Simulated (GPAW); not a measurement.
The Ag L₃ edge of atom 1 in TiAg (P4/mmm), with 8 Ti at 2.89 Å and 4 Ag at 2.90 Å (cuboctahedral, site symmetry 4/mmm), was computed in 2 ways: excited-electron core hole (neutral cell) and no core hole. Program and functional: GPAW, PBE, Gaussian full width 2.4 eV up to 4 eV, rising linearly to 3.5 eV at 25 eV; cells of 2 and 8 atoms (the run without a hole in the smaller).

Each run is counted from its own lowest empty level or Fermi level and scaled to a mean of 1 over its first 20 eV.

| E (eV) | run 1 | run 2 |
| --- | --- | --- |
| -2.0 | 0.05 | 0.03 |
| -1.5 | 0.13 | 0.08 |
| -1.0 | 0.30 | 0.18 |
| -0.5 | 0.56 | 0.34 |
| 0.0 | 0.88 | 0.55 |
| 0.5 | 1.17 | 0.76 |
| 1.0 | 1.38 | 0.93 |
| 1.5 | 1.46 | 1.00 |
| 2.0 | 1.40 | 0.97 |
| 2.5 | 1.22 | 0.84 |
| 3.0 | 1.00 | 0.69 |
| 3.5 | 0.79 | 0.58 |
| 4.0 | 0.65 | 0.52 |
| 4.5 | 0.58 | 0.52 |
| 5.0 | 0.58 | 0.56 |
| 5.5 | 0.62 | 0.63 |
| 6.0 | 0.68 | 0.73 |
| 6.5 | 0.76 | 0.83 |
| 7.0 | 0.85 | 0.93 |
| 7.5 | 0.93 | 1.03 |
| 8.0 | 1.01 | 1.13 |
| 8.5 | 1.08 | 1.21 |
| 9.0 | 1.15 | 1.28 |
| 9.5 | 1.19 | 1.32 |
| 10.0 | 1.21 | 1.33 |
| 10.5 | 1.20 | 1.32 |
| 11.0 | 1.19 | 1.29 |
| 11.5 | 1.16 | 1.25 |
| 12.0 | 1.13 | 1.21 |
| 12.5 | 1.10 | 1.16 |
| 13.0 | 1.07 | 1.12 |
| 13.5 | 1.04 | 1.08 |
| 14.0 | 1.00 | 1.05 |
| 14.5 | 0.96 | 1.02 |
| 15.0 | 0.93 | 1.02 |
| 15.5 | 0.92 | 1.05 |
| 16.0 | 0.94 | 1.09 |
| 16.5 | 0.97 | 1.14 |
| 17.0 | 1.01 | 1.18 |
| 17.5 | 1.02 | 1.18 |
| 18.0 | 1.01 | 1.15 |
| 18.5 | 0.97 | 1.08 |
| 19.0 | 0.91 | 1.00 |
| 19.5 | 0.84 | 0.95 |
| 20.0 | 0.79 | 0.94 |
| 20.5 | 0.78 | 0.99 |
| 21.0 | 0.82 | 1.08 |
| 21.5 | 0.91 | 1.19 |
| 22.0 | 1.02 | 1.31 |
| 22.5 | 1.12 | 1.39 |
| 23.0 | 1.20 | 1.44 |
| 23.5 | 1.24 | 1.44 |
| 24.0 | 1.25 | 1.42 |
| 24.5 | 1.23 | 1.38 |
| 25.0 | 1.20 | 1.33 |
| 25.5 | 1.15 | 1.27 |
| 26.0 | 1.09 | 1.20 |
| 26.5 | 1.03 | 1.13 |
| 27.0 | 0.97 | 1.07 |
| 27.5 | 0.91 | 1.02 |
| 28.0 | 0.87 | 0.99 |
| 28.5 | 0.85 | 0.97 |
| 29.0 | 0.84 | 0.98 |
| 29.5 | 0.84 | 0.99 |
| 30.0 | 0.85 | 1.01 |
| 30.5 | 0.86 | 1.03 |
| 31.0 | 0.87 | 1.05 |
| 31.5 | 0.88 | 1.06 |
| 32.0 | 0.89 | 1.06 |

**Question.** Which run is which?

Run 1: no core hole (area from −2 to 6 eV 6.5, main maxima 1.6 eV (1.46), 10.0 eV (1.21), 17.6 eV (1.02) and 23.8 eV (1.25)). Run 2: excited-electron core hole (neutral cell) (area from −2 to 6 eV 4.8, main maxima 1.6 eV (1.00), 10.0 eV (1.33), 17.4 eV (1.19) and 23.4 eV (1.44)). With each curve scaled to its own mean, the area from −2 to 6 eV with the hole is 4.8 against 6.5, and the centre of weight from −1 to 20 eV moves by +1.0 eV (first and strongest maxima below 20 eV: 1.6 eV (1.46), 10.0 eV (1.21) and 17.6 eV (1.02) without the hole, 1.6 eV (1.00), 10.0 eV (1.33) and 17.4 eV (1.19) with it): the near-edge weight falls against the higher-lying part.

Measured cost of the runs behind these results (GPAW, PBE, TiAg, cutoff 430 eV), all on 4 MPI ranks of Intel Xeon Platinum 8488C (Sapphire Rapids), shared host:

| run | atoms | k-mesh | spectrum's k-mesh | empty bands | core hole | wall time |
| --- | --- | --- | --- | --- | --- | --- |
| SCF | 2 | 9×9×6 | – | – | – | 7.6 s |
| core-level spectrum | 2 | 12×12×8 | 9×9×6 | 29 | – | 21 s |
| core-level spectrum | 8 | 6×6×6 | 6×6×6 | 105 | XCH | 87 s |

[Hosts, paths, dates, database ids (printed as entryN), source tags and the programs' standing remarks are cut or masked in the printed files.]

[Lists of maxima count a maximum above −3 eV only where it reaches 4 % of the highest in the window and stands out from its surroundings by 2 % of it (1.5 % where it reaches 55 %); shoulders and weaker maxima are passed over, and of the rest the first, up to two pre-edge ones and the few strongest are named.]
